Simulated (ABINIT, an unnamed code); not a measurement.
**LiF (Griceite): Raman and infrared activity**

Aim: Raman and infrared lines of LiF (Griceite).

Method: DFT LDA, scalar-relativistic, plane waves, PseudoDojo norm-conserving pseudopotentials, in ABINIT 10.8.3.

Most raw output is cut from this account.

## Step 1: Starting point

It takes space group Fm-3m (No. 225, cubic). The conventional cell has a = 3.904 Å, b = 3.904 Å, c = 3.904 Å, α = 90.00°, β = 90.00°, γ = 90.00°. Nearest to Li lie 6 F at 1.95 Å. F has 6 Li at 1.95 Å nearest. Farther neighbours and most contacts between anions are not listed.

Structure file:

```cif
data_structure
_symmetry_space_group_name_H-M 'P 1'
_symmetry_Int_Tables_number 1
_cell_length_a 2.7606
_cell_length_b 2.7606
_cell_length_c 2.7606
_cell_angle_alpha 60.000
_cell_angle_beta 60.000
_cell_angle_gamma 60.000
_cell_volume 14.88
loop_
_atom_site_label
_atom_site_type_symbol
_atom_site_fract_x
_atom_site_fract_y
_atom_site_fract_z
_atom_site_occupancy
Li1 Li 0.00000 0.00000 0.00000 1
F2 F 0.50000 0.50000 0.50000 1
```

## Step 2: Relaxing the cell and atoms

The harmonic expansion needs vanishing forces, and a free crystal bears no stress, so cell and atoms are brought to rest. Stress is more sensitive to the basis than forces are: the last 3 Ha under the cutoff are smoothed with ecutsm, and the cutoff is raised above that of the later runs.

The starting cell comes from a relaxation made beforehand in the unnamed code (LDA, PseudoDojo NC).

relax.abi

```
# relaxation
ionmov 2
optcell 2
dilatmx 1.08
ntime 40
tolmxf 1.0d-05
tolvrs 1.0d-14
prtwf 0
prtden 0
chksymtnons 0

# basis, mesh and filling
ecut 42.0
ecutsm 3.0
ngkpt 10 10 10
nshiftk 1
shiftk 0.0 0.0 0.0
istwfk *1
occopt 1
nband 5
nstep 100
diemac 9.0
prtebands 0
prtgsr 0

# cell and atoms
acell 3*1.0 Angstrom
rprim 
    0.0 1.952042402 1.952042402
    1.952042402 0.0 1.952042402
    1.952042402 1.952042402 0.0
ntypat 2
znucl 3 9
natom 2
typat 1 2
xred 
    0.0 0.0 0.0
    0.5 0.5 0.5
pp_dirpath "./pseudo"
pseudos "Li.upf, F.upf"
```

Run with:

```bash
OMP_NUM_THREADS=1 mpirun -n 2 abinit relax.abi > relax.log
```

Little changed from the start: no atom moved by 0.005 Å and no cell edge by 0.1 %.

Numbers from this step:

```yaml
volume_per_atom: 7.445 Å³
pressure: 6.00e-5 GPa
```

## Step 3: Self-consistent run for the response

First-order wavefunctions inherit every error of the ground state, hence the very tight tolvrs. The mesh is shifted off Γ, since shifted meshes converge sums over the zone faster.

gs.abi

```
# ground state
tolvrs 1.0d-16
prtden 1
prtwf 1

# basis, mesh and filling
ecut 34.0
ngkpt 8 8 8
nshiftk 4
shiftk 
    0.5 0.5 0.5
    0.5 0.0 0.0
    0.0 0.5 0.0
    0.0 0.0 0.5
istwfk *1
occopt 1
nband 5
nstep 100
diemac 9.0
prtebands 0
prtgsr 0

# cell and atoms
acell 3*1.0 Angstrom
rprim 
    0.0 1.952604928 1.952604928
    1.952604928 0.0 1.952604928
    1.952604928 1.952604928 0.0
ntypat 2
znucl 3 9
natom 2
typat 1 2
xred 
    0.0 0.0 0.0
    0.5 0.5 0.5
pp_dirpath "./pseudo"
pseudos "Li.upf, F.upf"
```

Run with:

```bash
OMP_NUM_THREADS=1 mpirun -n 2 abinit gs.abi > gs.log
```

Numbers from this step:

```yaml
pressure: -4.372 GPa
```

The cell stands at -4.4 GPa: the relaxation ran with a smoothed and higher cutoff and on another k mesh. A stress of this size shows a cutoff too low for these files.

## Step 4: Empty bands

Empty bands on the ground state's density check that the gap assumed so far is there in this cell.

gap.abi

```
# empty bands on the ground state's density
iscf -2
getden_filepath "gso_DEN"
tolwfr 1.0d-12
nbdbuf 2
prtwf 0

# basis, mesh and filling
ecut 34.0
ngkpt 12 12 12
nshiftk 1
shiftk 0.0 0.0 0.0
istwfk *1
occopt 1
nband 9
nstep 100
diemac 9.0
prtebands 0
prtgsr 0

# cell and atoms
acell 3*1.0 Angstrom
rprim 
    0.0 1.952604928 1.952604928
    1.952604928 0.0 1.952604928
    1.952604928 1.952604928 0.0
ntypat 2
znucl 3 9
natom 2
typat 1 2
xred 
    0.0 0.0 0.0
    0.5 0.5 0.5
pp_dirpath "./pseudo"
pseudos "Li.upf, F.upf"
```

Run with:

```bash
OMP_NUM_THREADS=1 mpirun -n 2 abinit gap.abi > gap.log
```

This step gave:

- gap on the k-mesh: 9.751 eV

In this cell the gap on the mesh is 9.8 eV, direct, so fixed occupations hold.

## Step 5: Linear response at Γ

The derivative of the wavefunctions by k comes first, since the response to a field is built on it; then the field and the displacements that symmetry doesn't supply are solved at q = 0. By the 2n+1 theorem the first-order wavefunctions also give third derivatives: Raman tensors and the non-linear susceptibility.

It reads the wavefunctions written in step 3.

dfpt_gamma.abi

```
ndtset 3

# common to the responses
getwfk_filepath "gso_WFK"
kptopt 2
nqpt 1
qpt 0.0 0.0 0.0
asr 0
chneut 0

# d/dk
rfelfd1 2
rfdir1 1 1 1
iscf1 -3
tolwfr1 1.0d-20

# displacements, field
rfphon2 1
rfatpol2 1 2
rfdir2 1 1 1
rfelfd2 3
getddk2 1
tolvrs2 1.0d-10
prepanl2 1
prtden2 1

# third order
optdriver3 5
getden_filepath3 "gso_DEN"
get1den3 2
get1wf3 2
getddk3 1
d3e_pert1_elfd3 1
d3e_pert1_phon3 1
d3e_pert1_atpol3 1 2
d3e_pert1_dir3 1 1 1
d3e_pert2_elfd3 1
d3e_pert2_dir3 1 1 1
d3e_pert3_elfd3 1
d3e_pert3_dir3 1 1 1
usepead3 1
tolvrs3 1.0d-10

# basis, mesh and filling
ecut 34.0
ngkpt 8 8 8
nshiftk 4
shiftk 
    0.5 0.5 0.5
    0.5 0.0 0.0
    0.0 0.5 0.0
    0.0 0.0 0.5
istwfk *1
occopt 1
nband 5
nstep 100
diemac 9.0
prtebands 0
prtgsr 0

# cell and atoms
acell 3*1.0 Angstrom
rprim 
    0.0 1.952604928 1.952604928
    1.952604928 0.0 1.952604928
    1.952604928 1.952604928 0.0
ntypat 2
znucl 3 9
natom 2
typat 1 2
xred 
    0.0 0.0 0.0
    0.5 0.5 0.5
pp_dirpath "./pseudo"
pseudos "Li.upf, F.upf"
```

Run with:

```bash
OMP_NUM_THREADS=1 mpirun -n 2 abinit dfpt_gamma.abi > dfpt_gamma.log
```

Numbers from this step:

| Quantity | Value |
| --- | --- |
| miss of the charge sum rule | 0.001209 e |
| largest acoustic frequency at the zone centre before the sum rule | 3.41 cm⁻¹ |
| highest optical zone-centre mode (no LO-TO term) | 340.8 cm⁻¹ |
| lowest optical zone-centre mode | 340.8 cm⁻¹ |
| mean high-frequency dielectric constant | 2.114 |
| largest Born charge in size (third of the trace) | 1.042 e |

Born charge (rows field, columns displacement), before the sum rule (e), principal values of the symmetric part by kind of site:

| atom | atoms with these values | low | middle | high | mean |
| --- | --- | --- | --- | --- | --- |
| Li1 | 1 | 1.04 | 1.04 | 1.04 | 1.04 |
| F2 | 1 | -1.04 | -1.04 | -1.04 | -1.04 |

In full for Li1:

```
1.04 0.00 0.00
0.00 1.04 0.00
0.00 0.00 1.04
```

High-frequency dielectric tensor:

```
2.11 0.00 0.00
0.00 2.11 0.00
0.00 0.00 2.11
```

The acoustic modes at Γ come out as far as 3.4 cm⁻¹ from zero, where they should vanish, a small numerical error; the Born charges miss their sum rule by 0.0012 e, which is good.

## Step 6: Zone-centre analysis

anaddb reads the merged derivatives, imposes the acoustic sum rule and charge neutrality, and adds the LO-TO term along chosen directions.

anaddb.abi

```
ddb_filepath "gamma_DDB"
output_file "anaddb.abo"
outdata_prefix "anaddb"
asr 1
chneut 1
enunit 2
eivec 1
nph1l 1
qph1l 0.0 0.0 0.0 1.0
dieflag 1
nph2l 3
qph2l 
    1.0 0.0 0.0 0.0
    0.0 0.0 1.0 0.0
    1.0 1.0 1.0 0.0
nlflag 1
ramansr 1
alphon 1
prtmbm 1
```

mrgddb.in

```
gamma_DDB
merged
3
dfpt_gammao_DS2_DDB
dfpt_gammao_DS3_DDB
gso_DDB
```

Run with:

```bash
mrgddb < mrgddb.in > mrgddb.log
OMP_NUM_THREADS=1 anaddb anaddb.abi > anaddb.log
```

This step gave:

* mean static dielectric constant: 8.184
* highest mode moved by the LO-TO term: 670.6 cm⁻¹

No LO-TO term; unit eigenvectors of the mass-weighted matrix, from anaddb's displacements. Modes at Γ, with each element's share of the kinetic energy:

| mode | frequency (cm⁻¹) | symmetry | Li % | F % |
| --- | --- | --- | --- | --- |
| 1 | 0.0 | acoustic | 27 | 73 |
| 2 | 0.0 | acoustic | 27 | 73 |
| 3 | 0.0 | acoustic | 27 | 73 |
| 4 | 340.8 | T1u | 73 | 27 |
| 5 | 340.8 | T1u | 73 | 27 |
| 6 | 340.8 | T1u | 73 | 27 |

Displacements in mode 4 (340.8 cm⁻¹), the largest set to 1:
```
Li1  0.00  0.00  1.00
F2   0.00  0.00 -0.37
```

Trace of the oscillator strength, degenerate modes summed. Lines of the infrared spectrum (strongest = 100):

| position (cm⁻¹) | lines merged | IR intensity, relative |
| --- | --- | --- |
| 341 | 3 | 100 |

Static dielectric tensor (ions relaxed, fixed cell):

```
8.18 0.00 0.00
0.00 8.18 0.00
0.00 0.00 8.18
```

The rule moves no optical mode by more than 0.1 cm⁻¹.

## Step 7: The same in the unnamed code

The same cell, potentials and cutoff go through another code, on another k mesh. Its k mesh is centred on Γ.

This step: DFT LDA, scalar-relativistic, plane waves, PseudoDojo norm-conserving pseudopotentials (unnamed code).

input.yaml

```yaml
crystal:
  lattice:
    - [0.0, 1.9526049278, 1.9526049278]
    - [1.9526049278, 0.0, 1.9526049278]
    - [1.9526049278, 1.9526049278, 0.0]
  atoms:
    - { symbol: Li, position: [0.0, 0.0, 0.0] }
    - { symbol: F, position: [0.5, 0.5, 0.5] }
kpoints:
  mp_grid: { grid: [12, 12, 12] }
hamiltonian:
  xc: lda
  pseudopotentials: { kind: nc, accuracy: standard }
scf:
  occupations: { method: fixed }
output:
  eigenvalues: true
basis:
  ecutwfc: 925.187
phonons:
  method: dfpt
  dielectric: true
  rigid_motions: translations
  raman: true
```

Run with:

```bash
dft run input.yaml --threads 2 --pin off --max-ram 4096MiB --backend cpu --events-out ev --progress --plain --runs-dir out
```

Elapsed: 68 s, on 2 threads; peak memory 0.67 GiB.

This step gave:

```
sum-rule residual before enforcement             : 0.001748 eV/Å²
miss of the charge sum rule                      : 3.75e-5 e
highest optical zone-centre mode (no LO-TO term) : 340.9 cm⁻¹
lowest optical zone-centre mode                  : 340.9 cm⁻¹
mean static dielectric constant                  : 8.185
highest mode moved by the LO-TO term             : 670.8 cm⁻¹
```

Transverse modes. Lines of the infrared spectrum (strongest = 100):

| position (cm⁻¹) | label | IR intensity ((D/Å)²/amu), degenerate modes summed, relative |
| --- | --- | --- |
| 341 | T1u | 100 |

## Step 8: Side by side: ABINIT PseudoDojo and the unnamed code, PseudoDojo

Worked out from the results:

```
root-mean-square difference : 0.06 cm⁻¹
largest difference          : 0.06 cm⁻¹
```

Frequencies side by side, by row:

| q (reciprocal lattice) | mode | ABINIT PseudoDojo (cm⁻¹) | unnamed code, PseudoDojo (cm⁻¹) |
| --- | --- | --- | --- |
| 0 0 0 | 1 | 0 | 0 |
| 0 0 0 | 2 | 0 | 0 |
| 0 0 0 | 3 | 0 | 0 |
| 0 0 0 | 4 | 340.8 | 340.9 |
| 0 0 0 | 5 | 340.8 | 340.9 |
| 0 0 0 | 6 | 340.8 | 340.9 |

The two runs side by side. Further quantities:

| quantity | ABINIT PseudoDojo | unnamed code, PseudoDojo |
| --- | --- | --- |
| mean ε∞ | 2.114 | 2.114 |
| largest Born charge in size (e; the first before, the second after the charge sum rule) | 1.042 | 1.042 |
| summed IR intensity ((D/Å)²/amu) | 14.77 | 14.78 |
| summed Raman activity (Å⁴/amu) | 0 | 0 |

At the zone centre the largest difference (acoustic modes at Γ apart) is 0.02 % of the highest mode.

## Step 9: Summary of results

```yaml
space_group_after_relaxation: Fm-3m
volume_per_atom: 7.44 Å³
highest_optical_zone_centre_mode_no_lo_to_term: 340.8 cm⁻¹
highest_mode_moved_by_the_lo_to_term: 670.6 cm⁻¹
mean_high_frequency_dielectric_constant: 2.11
largest_born_charge_in_size_third_of_the_trace: 1.04 e
mean_static_dielectric_constant: 8.18
imaginary_optical_modes_at_the_zone_centre_no_q_mesh_in_this_session: none
largest_difference_from_dft_pseudodojo: 0.06 cm⁻¹
```

No mode is Raman active in this structure; the strongest infrared line lies at 341 cm⁻¹. At the LDA level the optical modes of LiF (Griceite) at the zone centre (no LO-TO term) lie at 341 cm⁻¹. The base run prints -4.4 GPa, mostly the error of a finite basis; the relaxation, with a smoothed and higher cutoff, had brought the cell to rest. An error of this size shows a cutoff that is short for these files. Along the directions run, the highest mode that the macroscopic field moves lies at 671 cm⁻¹. Lattice motion raises the mean dielectric constant from 2.114 to 8.184. The Born charge of Li is 1.042 e against a formal charge of +1, close to the ionic value. The Lyddane-Sachs-Teller relation holds: (ωLO/ωTO)² is 3.87 and ε₀/ε∞ is 3.87. ABINIT PseudoDojo and the unnamed code, PseudoDojo agree to 0.06 cm⁻¹ (0.02 % of the highest mode compared) on all solved modes but the acoustic ones at Γ, without the LO-TO term. These are harmonic frequencies at zero temperature: anharmonic shifts and linewidths and thermal expansion are left out. The unnamed code warns that the cutoff lies 19 % under the one recommended for these files; agreement at one cutoff is not convergence.

[Host names and launcher messages were left out of these logs when they were recorded.]

[Logs are printed without paths, hosts, clocks, repeated set-up lines and the standing remarks that a program may print on its own settings, such as how far it seeks lower states.]

[Hosts, paths, dates, database ids (printed as entryN), source tags and the programs' standing remarks are cut or masked in the printed files.]
